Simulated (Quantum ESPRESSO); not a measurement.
# ZrO2 (Cubic zirconia): phonons by linear response, part 2 of 3

How does ZrO2 (Cubic zirconia) vibrate, and is this structure a minimum?

Quantum ESPRESSO 7.5; DFT LDA, scalar-relativistic, plane waves, PseudoDojo norm-conserving pseudopotentials.

So far. Step 2 (A probe with smearing): A gap of 3.3 eV opens on this mesh, so the crystal is taken as an insulator; the start stands at -7.0 GPa. Step 4 (Self-consistent run for the response): The cell stands at -0.043 GPa, close enough for phonons. The relaxed cell has a = 5.024 Å (conventional setting).

The database entry behind the starting cell differs from later determinations by our own check (about 0.5 % short), so it need not match the best structure at ambient conditions.

### Step 5. Phonons on a q mesh

Linear response treats each wavevector in the unit cell, with no supercell; the 4×4×4 mesh fixes the range of the force constants to be had.

File ph.in:

```
phonons
&INPUTPH
  prefix = 'x'
  outdir = './tmp'
  fildyn = 'x.dyn'
  tr2_ph = 1.0d-18
  epsil  = .true.
  ldisp  = .true.
  nq1    = 4
  nq2    = 4
  nq3    = 4
/
```

Run with:

```
OMP_NUM_THREADS=1 mpirun -n 4 ph.x -nk 4 -in ph.in > ph.out
```

Numbers of over 12 decimals in the logs are rounded to 6 here.

The log of the run:

```text
[banners, grids, parts of the stress and lines that vanish by symmetry left out]
[banner, memory and clock lines left out]
Program PHONON v.7.5

[...]
Exchange-correlation= PW
                           (   1   4   0   0   0   0   0)
[...]
(   8 q-points):
[...]
kinetic-energy cut-off    =      84.0000  Ry
     charge density cut-off    =     336.0000  Ry
     convergence threshold     =      1.0E-18
[...]
Exchange-correlation= PW
                           (   1   4   0   0   0   0   0)
[...]
q = (   0.0000000   0.0000000   0.0000000 )
     49 Sym.Ops. (with q -> -q+G )
     G cutoff =  767.2360  (  22219 G-vectors)     FFT grid: ( 40, 40, 40)
     number of k points=    29
[...]
Mode symmetry, O_h (m-3m)  point group:
[...]
Dielectric constant
[...]
End of electric fields calculation
          Dielectric constant in cartesian axis
          (       5.770386386       0.000000000       0.000000000 )
          (       0.000000000       5.770386386      -0.000000000 )
          (       0.000000000      -0.000000000       5.770386386 )
          Effective charges (d Force / dE) in cartesian axis without acoustic sum rule applied (asr)
           atom    1  Zr    Mean Z*:        5.74223
      Ex  (        5.74223        0.00000        0.00000 )
      Ey  (        0.00000        5.74223       -0.00000 )
      Ez  (        0.00000       -0.00000        5.74223 )
           atom    2  O     Mean Z*:       -2.87101
      Ex  (       -2.87101        0.00000        0.00000 )
      Ey  (        0.00000       -2.87101       -0.00000 )
      Ez  (        0.00000       -0.00000       -2.87101 )
           atom    3  O     Mean Z*:       -2.87101
      Ex  (       -2.87101       -0.00000       -0.00000 )
      Ey  (       -0.00000       -2.87101       -0.00000 )
      Ez  (       -0.00000       -0.00000       -2.87101 )
          Effective charges Sum: Mean:        0.00020
[...]
Effective charges (d Force / dE) in cartesian axis with asr applied:
           atom    1  Zr    Mean Z*:        5.74216
[...]
atom    2  O     Mean Z*:       -2.87108
[...]
atom    3  O     Mean Z*:       -2.87108
[...]
Representation #   1 modes #   1   2   3
[...]
End of self-consistent calculation
     Convergence has been achieved
     Representation #   2 modes #   4   5   6
[...]
End of self-consistent calculation
     Convergence has been achieved
     Representation #   3 modes #   7   8   9
[...]
End of self-consistent calculation
     Convergence has been achieved
[...]
Dielectric constant in cartesian axis
          (       5.770386386       0.000000000       0.000000000 )
          (       0.000000000       5.770386386      -0.000000000 )
          (       0.000000000      -0.000000000       5.770386386 )
          Effective charges (d Force / dE) in cartesian axis without acoustic sum rule applied (asr)
           atom    1  Zr    Mean Z*:        5.74223
      Ex  (        5.74223        0.00000        0.00000 )
      Ey  (        0.00000        5.74223       -0.00000 )
      Ez  (        0.00000       -0.00000        5.74223 )
           atom    2  O     Mean Z*:       -2.87101
      Ex  (       -2.87101        0.00000        0.00000 )
      Ey  (        0.00000       -2.87101       -0.00000 )
      Ez  (        0.00000       -0.00000       -2.87101 )
           atom    3  O     Mean Z*:       -2.87101
      Ex  (       -2.87101       -0.00000       -0.00000 )
      Ey  (       -0.00000       -2.87101       -0.00000 )
      Ez  (       -0.00000       -0.00000       -2.87101 )
          Effective charges Sum: Mean:        0.00020
[...]
Effective charges (d Force / dE) in cartesian axis with asr applied:
           atom    1  Zr    Mean Z*:        5.74216
[...]
atom    2  O     Mean Z*:       -2.87108
[...]
atom    3  O     Mean Z*:       -2.87108
[...]
Effective charges (d P / du) in cartesian axis
[...]
q = (    0.000000000   0.000000000   0.000000000 )
[...]
freq (    1) =       0.039043 [THz] =       1.302346 [cm-1]
     freq (    2) =       0.039043 [THz] =       1.302346 [cm-1]
     freq (    3) =       0.039043 [THz] =       1.302346 [cm-1]
     freq (    4) =       7.944399 [THz] =     264.996641 [cm-1]
     freq (    5) =       7.944399 [THz] =     264.996641 [cm-1]
     freq (    6) =       7.944399 [THz] =     264.996641 [cm-1]
     freq (    7) =      17.472163 [THz] =     582.808634 [cm-1]
     freq (    8) =      17.472163 [THz] =     582.808634 [cm-1]
     freq (    9) =      17.472163 [THz] =     582.808634 [cm-1]
[...]
Mode symmetry, O_h (m-3m)  point group:
     freq (   1-   3) =          1.3  [cm-1]   --> T_1u G_15  G_4- I
     freq (   4-   6) =        265.0  [cm-1]   --> T_1u G_15  G_4- I
     freq (   7-   9) =        582.8  [cm-1]   --> T_2g G_25' G_5+ R
[...]
Mode symmetry, C_3v (3m)   point group:
[...]
Representation #   1 mode #   1
[...]
End of self-consistent calculation
     Convergence has been achieved
     Representation #   2 mode #   2
[...]
Convergence has been achieved
     Representation #   3 mode #   3
[...]
Convergence has been achieved
     Representation #   4 modes #   4   5
[...]
Convergence has been achieved
     Representation #   5 modes #   6   7
[...]
Convergence has been achieved
     Representation #   6 modes #   8   9
[...]
Convergence has been achieved
[...]
q = (   -0.250000000   0.250000000  -0.250000000 )
[...]
freq (    1) =       3.254723 [THz] =     108.565869 [cm-1]
     freq (    2) =       3.254723 [THz] =     108.565869 [cm-1]
     freq (    3) =       5.971565 [THz] =     199.189971 [cm-1]
     freq (    4) =       9.977618 [THz] =     332.817512 [cm-1]
     freq (    5) =       9.977618 [THz] =     332.817512 [cm-1]
[...]
Mode symmetry, C_3v (3m)   point group:
     freq (   1-   2) =        108.6  [cm-1]   --> E    L_3
     freq (   3-   3) =        199.2  [cm-1]   --> A_1  L_1
     freq (   4-   5) =        332.8  [cm-1]   --> E    L_3
     freq (   6-   6) =        540.7  [cm-1]   --> A_1  L_1
     freq (   7-   8) =        558.3  [cm-1]   --> E    L_3
     freq (   9-   9) =        640.4  [cm-1]   --> A_1  L_1
[...]
Mode symmetry, D_3d (-3m)  point group:
[...]
Representation #   1 mode #   1
[...]
Convergence has been achieved
     Representation #   2 modes #   2   3
[...]
Convergence has been achieved
[...]
Convergence has been achieved
[...]
Convergence has been achieved
[...]
Convergence has been achieved
[...]
q = (    0.500000000  -0.500000000   0.500000000 )
[...]
Mode symmetry, D_3d (-3m)  point group:
     freq (   1-   2) =        127.5  [cm-1]   --> E_u  L_3'
     freq (   3-   3) =        268.4  [cm-1]   --> A_2u L_2'
     freq (   4-   5) =        409.9  [cm-1]   --> E_u  L_3'
     freq (   6-   6) =        517.1  [cm-1]   --> A_2u L_2'
     freq (   7-   8) =        517.6  [cm-1]   --> E_g  L_3
     freq (   9-   9) =        595.9  [cm-1]   --> A_1g L_1
[...]
Mode symmetry, C_4v (4mm)  point group:
[...]
q = (    0.000000000   0.500000000   0.000000000 )
[...]
Mode symmetry, C_4v (4mm)  point group:
     freq (   1-   2) =        105.4  [cm-1]   --> E    G_5 D_5
     freq (   3-   3) =        269.2  [cm-1]   --> A_1  G_1 D_1
     freq (   4-   5) =        272.9  [cm-1]   --> E    G_5 D_5
     freq (   6-   6) =        438.9  [cm-1]   --> B_2  G_4 D_2'
     freq (   7-   8) =        577.4  [cm-1]   --> E    G_5 D_5
     freq (   9-   9) =        679.4  [cm-1]   --> A_1  G_1 D_1
[...]
Mode symmetry, C_s (m)     point group:
[...]
q = (    0.750000000  -0.250000000   0.750000000 )
[...]
Mode symmetry, C_s (m)     point group:
     freq (   1-   1) =        132.8  [cm-1]   --> A''
     freq (   2-   2) =        177.1  [cm-1]   --> A'
     freq (   3-   3) =        247.9  [cm-1]   --> A'
     freq (   4-   4) =        300.0  [cm-1]   --> A'
     freq (   5-   5) =        361.0  [cm-1]   --> A''
     freq (   6-   6) =        370.5  [cm-1]   --> A'
     freq (   7-   7) =        545.8  [cm-1]   --> A''
     freq (   8-   8) =        570.8  [cm-1]   --> A'
     freq (   9-   9) =        662.7  [cm-1]   --> A'
[...]
Mode symmetry, C_2v (mm2)  point group:
[...]
q = (    0.500000000   0.000000000   0.500000000 )
[...]
Mode symmetry, C_2v (mm2)  point group:
     freq (   1-   1) =        129.7  [cm-1]   --> B_1  D_3  S_3
     freq (   2-   2) =        161.4  [cm-1]   --> B_2  D_4  S_4
     freq (   3-   3) =        252.1  [cm-1]   --> B_2  D_4  S_4
     freq (   4-   4) =        266.3  [cm-1]   --> A_1  D_1  S_1
     freq (   5-   5) =        431.1  [cm-1]   --> B_2  D_4  S_4
     freq (   6-   6) =        459.2  [cm-1]   --> B_1  D_3  S_3
     freq (   7-   7) =        483.2  [cm-1]   --> A_2  D_2  S_2
     freq (   8-   8) =        587.6  [cm-1]   --> A_1  D_1  S_1
     freq (   9-   9) =        642.8  [cm-1]   --> A_1  D_1  S_1
[...]
Mode symmetry, D_4h(4/mmm) point group:
[...]
Convergence has been achieved
[...]
q = (    0.000000000  -1.000000000   0.000000000 )
[...]
freq (    8) =      16.923104 [THz] =     564.493981 [cm-1]
     freq (    9) =      20.821376 [THz] =     694.526338 [cm-1]
[...]
Mode symmetry, D_4h(4/mmm) point group:
     freq (   1-   1) =       -190.5  [cm-1]   --> B_1u X_2' M_2'
     freq (   2-   3) =        139.8  [cm-1]   --> E_u  X_5' M_5'
     freq (   4-   5) =        321.0  [cm-1]   --> E_g  X_5  M_5
     freq (   6-   6) =        360.2  [cm-1]   --> A_2u X_4' M_4'
     freq (   7-   8) =        564.5  [cm-1]   --> E_u  X_5' M_5'
     freq (   9-   9) =        694.5  [cm-1]   --> A_1g X_1  M_1
[...]
Mode symmetry, D_2d (-42m) point group:
[...]
Convergence has been achieved
[...]
Convergence has been achieved
[...]
Convergence has been achieved
     Representation #   4 mode #   4
[...]
Convergence has been achieved
     Representation #   5 mode #   5
[...]
Convergence has been achieved
     Representation #   6 modes #   6   7
[...]
End of self-consistent calculation
     Convergence has been achieved
     Representation #   7 modes #   8   9
[...]
End of self-consistent calculation
     Convergence has been achieved
[...]
q = (   -0.500000000  -1.000000000   0.000000000 )
[...]
freq (    1) =       2.865080 [THz] =      95.568785 [cm-1]
     freq (    2) =       4.357884 [THz] =     145.363369 [cm-1]
     freq (    3) =       7.764789 [THz] =     259.005479 [cm-1]
     freq (    4) =       7.921515 [THz] =     264.233283 [cm-1]
[...]
freq (    8) =      18.088141 [THz] =     603.355453 [cm-1]
     freq (    9) =      20.055092 [THz] =     668.965849 [cm-1]
[...]
Mode symmetry, D_2d (-42m) point group:
     freq (   1-   1) =         95.6  [cm-1]   --> A_2  X_4  W_2'
     freq (   2-   2) =        145.4  [cm-1]   --> B_2  X_3  W_2
     freq (   3-   3) =        259.0  [cm-1]   --> B_1  X_2  W_1'
     freq (   4-   5) =        264.2  [cm-1]   --> E    X_5  W_3
     freq (   6-   7) =        469.1  [cm-1]   --> E    X_5  W_3
     freq (   8-   8) =        603.4  [cm-1]   --> B_2  X_3  W_2
     freq (   9-   9) =        669.0  [cm-1]   --> A_1  X_1  W_1
```

Elapsed: 25 min, on 4 MPI ranks of AMD EPYC 9R45, shared host; 1.7 h of CPU time.

Numbers from this step:

```
miss of the charge sum rule                                        : 2.10e-4 e
largest acoustic frequency at the zone centre before the sum rule  : 1.3 cm⁻¹
highest optical zone-centre mode (no LO-TO term)                   : 582.8 cm⁻¹
lowest optical zone-centre mode                                    : 265 cm⁻¹
mean high-frequency dielectric constant                            : 5.770
largest Born charge in size (third of the trace)                   : 5.742 e
lowest mode on the q mesh (acoustic ones at the zone centre apart) : -190.5 cm⁻¹
```

Frequencies (cm⁻¹) at each irreducible wavevector; negative means imaginary. Frequencies by wavevector:

```csv
q (fractions),star,mode 1,mode 2,mode 3,mode 4,mode 5,mode 6,mode 7,mode 8,mode 9
0 0 0,1,1.3,1.3,1.3,265,265,265,582.8,582.8,582.8
0 0 0.25,8,108.6,108.6,199.2,332.8,332.8,540.7,558.3,558.3,640.4
0 0 -0.5,4,127.5,127.5,268.4,409.9,409.9,517.1,517.6,517.6,595.9
0 0.25 0.25,6,105.5,105.5,269.2,272.9,272.9,438.9,577.4,577.4,679.4
0 0.25 -0.5,24,132.8,177.1,247.9,299.9,361,370.5,545.8,570.8,662.7
0 0.25 -0.25,12,129.7,161.4,252.1,266.3,431.1,459.2,483.2,587.5,642.8
0 -0.5 -0.5,3,-190.5,139.8,139.8,321,321,360.2,564.5,564.5,694.5
0.25 -0.5 -0.25,6,95.57,145.4,259,264.2,264.2,469.1,469.1,603.4,669
```

Born charge (rows field, columns displacement), before the sum rule (e), principal values of the symmetric part by kind of site:

```csv
atom,atoms with these values,low,middle,high,mean
Zr1,1,5.74,5.74,5.74,5.74
O2,2,-2.87,-2.87,-2.87,-2.87
```

In full for Zr1:

```
5.74 0.00 0.00
0.00 5.74 0.00
0.00 0.00 5.74
```

High-frequency dielectric tensor:

```
5.77 0.00 0.00
0.00 5.77 0.00
0.00 0.00 5.77
```

The acoustic modes at Γ come out as far as 1.3 cm⁻¹ from zero, where they should vanish, a small numerical error; the Born charges miss their sum rule by 2.1e-4 e, which is good.

### Step 6. Fourier transform to real space

The dynamical matrices of the mesh are Fourier-transformed to force constants in real space, after the long-range dipole part is taken out.

File q2r.in:

```
&INPUT
  fildyn = 'x.dyn'
  zasr   = 'simple'
  flfrc  = 'x.fc'
/
```

Run with:

```
q2r.x < q2r.in > q2r.out
```

The log of the run:

```text
[banners, grids, parts of the stress and lines that vanish by symmetry left out]
[banner, memory and clock lines left out]
Program Q2R v.7.5

  reading grid info from file x.dyn0

  reading force constants from file x.dyn1
 macroscopic fields = T
   5.77039   0.00000   0.00000
   0.00000   5.77039  -0.00000
[...]
na=            1
[...]
na=            2
[...]
na=            3
[...]
-0.00000  -2.87101  -0.00000
  -0.00000  -0.00000  -2.87101
  alpha Ewald:    2.283441
  nqs=            1
 q=   0.00000000  0.00000000  0.00000000
  reading force constants from file x.dyn2
  alpha Ewald:    2.283441
  nqs=            8
 q=  -0.25000000  0.25000000 -0.25000000
[...]
reading force constants from file x.dyn7
  alpha Ewald:    2.283441
  nqs=            3
[...]
reading force constants from file x.dyn8
  alpha Ewald:    2.283441
  nqs=            6
[...]
q=  -1.00000000 -0.50000000  0.00000000
 q=   0.00000000 -0.50000000 -1.00000000

      q-space grid ok, #points =   64

      fft-check success (sum of imaginary terms < 10^-12)
```

Run time: 0.61 s. Hardware: 1 thread.

### Step 7. Interpolated phonon bands

From the force constants any wavevector is cheap; points of the mesh come back as solved, but for the sum rule and, in polar crystals, the LO-TO term at Γ; the rest is interpolation.

File matdyn.in:

```
&INPUT
  asr              = 'simple'
  flfrc            = 'x.fc'
  flfrq            = 'x.freq'
  flvec            = 'x.modes'
  q_in_band_form   = .true.
  q_in_cryst_coord = .true.
/
8
  0.0000000   0.0000000   0.0000000  12  ! GAMMA
  0.0000000   0.5000000   0.5000000  12  ! X
 -0.0000000   0.6250000   0.3750000   1  ! U
 -0.3750000   0.3750000  -0.0000000  12  ! K
  0.0000000   0.0000000   0.0000000  12  ! GAMMA
  0.0000000   0.5000000  -0.0000000  12  ! L
 -0.2500000   0.5000000   0.2500000  12  ! W
  0.0000000   0.5000000   0.5000000   1  ! X
```

Run with:

```
matdyn.x -in matdyn.in > matdyn.out
```

The log of the run:

```text
[banner, memory and clock lines left out]
Program MATDYN v.7.5

 mass for atomic type   1 not given; uses mass from file x.fc
 mass for atomic type   2 not given; uses mass from file x.fc
```

It took 0.59 s on 1 thread.

Read from the output:

- lowest frequency on the path: -190.6 cm⁻¹

Matdyn.x, sum rule simple. Phonon branches along the path, in cm⁻¹:

```csv
point,branch 1,branch 2,branch 3,branch 4,branch 5,branch 6,branch 7,branch 8,branch 9
Γ,0,0,0,265,265,583,583,583,667
halfway,105,105,269,273,273,439,577,577,679
X,-191,140,140,321,321,360,564,564,694
halfway,-159,138,165,314,338,355,558,568,689
U,47,134,215,289,354,380,538,575,676
jump to K,47,134,215,289,354,380,538,575,676
halfway,121,125,239,266,400,492,525,588,642
Γ,0,0,0,265,265,583,583,583,667
halfway,109,109,199,333,333,541,558,558,640
L,128,128,268,410,410,517,518,518,596
halfway,133,206,231,311,356,453,498,583,645
W,96,145,259,264,264,469,469,603,669
halfway,-128,142,184,297,326,382,538,582,684
X,-191,140,140,321,321,360,564,564,694
```

The phonon branches as a text plot (rows in cm⁻¹):

```
    676 |********************      *******             **********
    639 |                    ******       *****      **
    602 |                    *****             ******  *******
    565 |********************     ************      ***       ***
    529 |    *           ***    ***         *********        **
    492 |     *             *****                 ** ***** **
    455 |      *             ***                    ********
    418 |                 *******                ****       *
    381 |       *        *  *    *            ***  ***       **
    344 |         **********      *         **       **       ***
    307 |       **********         *      **          **    *****
    270 |*********        ****************     ******  ******
    234 |     *           ** *  *            **      ****  **
    197 |    *    *     **       **         *        ***     *
    160 |   *         **    ****          **        *   ********
    123 |      *********************     *  **************     **
     86 |  * **                  ****   * **              **
     49 | ***                      **** **
     12 |**        *                 ***                    *
    -25 |
    -62 |                *
    -98 |                                                    *
   -135 |               *                                     *
   -172 |           ****                                       **
         Γ           X  U|K            Γ         L        W     X
```

The path dips to 191i cm⁻¹.

### Step 8. Sums over the zone

Sums over the zone need many more wavevectors than were solved, so the interpolation is sampled on a dense mesh.

File matdyn.in:

```
&INPUT
  asr    = 'simple'
  flfrc  = 'x.fc'
  dos    = .true.
  fldos  = 'x.dos'
  nk1    = 16
  nk2    = 16
  nk3    = 16
  deltaE = 1.0
/
```

Run with:

```
matdyn.x -in matdyn.in > matdyn.out
```

The log of the run:

```text
[banner, memory and clock lines left out]
Program MATDYN v.7.5

 mass for atomic type   1 not given; uses mass from file x.fc
 mass for atomic type   2 not given; uses mass from file x.fc
```

The job ended after 13 s (1 thread).

Numbers from this step:

* share of modes beyond 3i cm⁻¹ on the dense interpolated mesh: 0.0065

The phonon density of states has structure finer than the step of the table below, so its rows give means over 25 cm⁻¹, whole bins alone (the curve runs from -191 to 694 cm⁻¹). Peaks (cm⁻¹: height): total 129.4: 0.0679, 249.4: 0.0264, 274.4: 0.0260, 579.4: 0.0537, 664.4: 0.0226; O 274.4: 0.0173, 579.4: 0.0535, 664.4: 0.021; Zr 129.4: 0.0650, 249.4: 0.0174.

Tetrahedra. The phonon density of states by wavenumber; means over each step; values in 1/cm⁻¹/cell:

```csv
wavenumber (cm⁻¹),total,O,Zr
-175,1.2e-4,1.2e-4,0
-150,3.0e-4,3.0e-4,0
-125,3.6e-4,3.6e-4,2.2e-6
-100,3.3e-4,3.3e-4,1.0e-5
-75,3.2e-4,3.1e-4,1.4e-5
-50,3.5e-4,3.3e-4,2.4e-5
-25,3.9e-4,3.5e-4,3.7e-5
0,4.4e-4,3.8e-4,6.1e-5
25,6.7e-4,4.5e-4,2.3e-4
50,0.00157,6.5e-4,9.2e-4
75,0.00334,9.8e-4,0.00235
100,0.00740,0.00159,0.00581
125,0.0350,0.00249,0.0325
150,0.0195,0.00254,0.0169
175,0.0116,0.00295,0.00870
200,0.00575,0.00120,0.00455
225,0.00871,0.00194,0.00677
250,0.0202,0.00661,0.0136
275,0.0211,0.0132,0.00791
300,0.0204,0.0143,0.00607
325,0.0154,0.0110,0.00442
350,0.0132,0.00988,0.00328
375,0.0118,0.0103,0.00148
400,0.0118,0.0111,6.9e-4
425,0.00904,0.00863,4.1e-4
450,0.0108,0.0104,4.0e-4
475,0.00506,0.00489,1.6e-4
500,0.0120,0.0119,8.2e-5
525,0.0143,0.0143,2.3e-5
550,0.0158,0.0158,4.9e-5
575,0.0360,0.0359,1.0e-4
600,0.00762,0.00759,3.5e-5
625,0.00558,0.00528,3.0e-4
650,0.0182,0.0168,0.00136
675,0.0144,0.0138,6.5e-4
```

(Part 2 of 3 ends here.)

[Host names and launcher messages were left out of these logs when they were recorded.]

[Logs are printed without paths, hosts, clocks, repeated set-up lines and the standing remarks that a program may print on its own settings, such as how far it seeks lower states.]

[Hosts, paths, dates, database ids (printed as entryN), source tags and the programs' standing remarks are cut or masked in the printed files.]
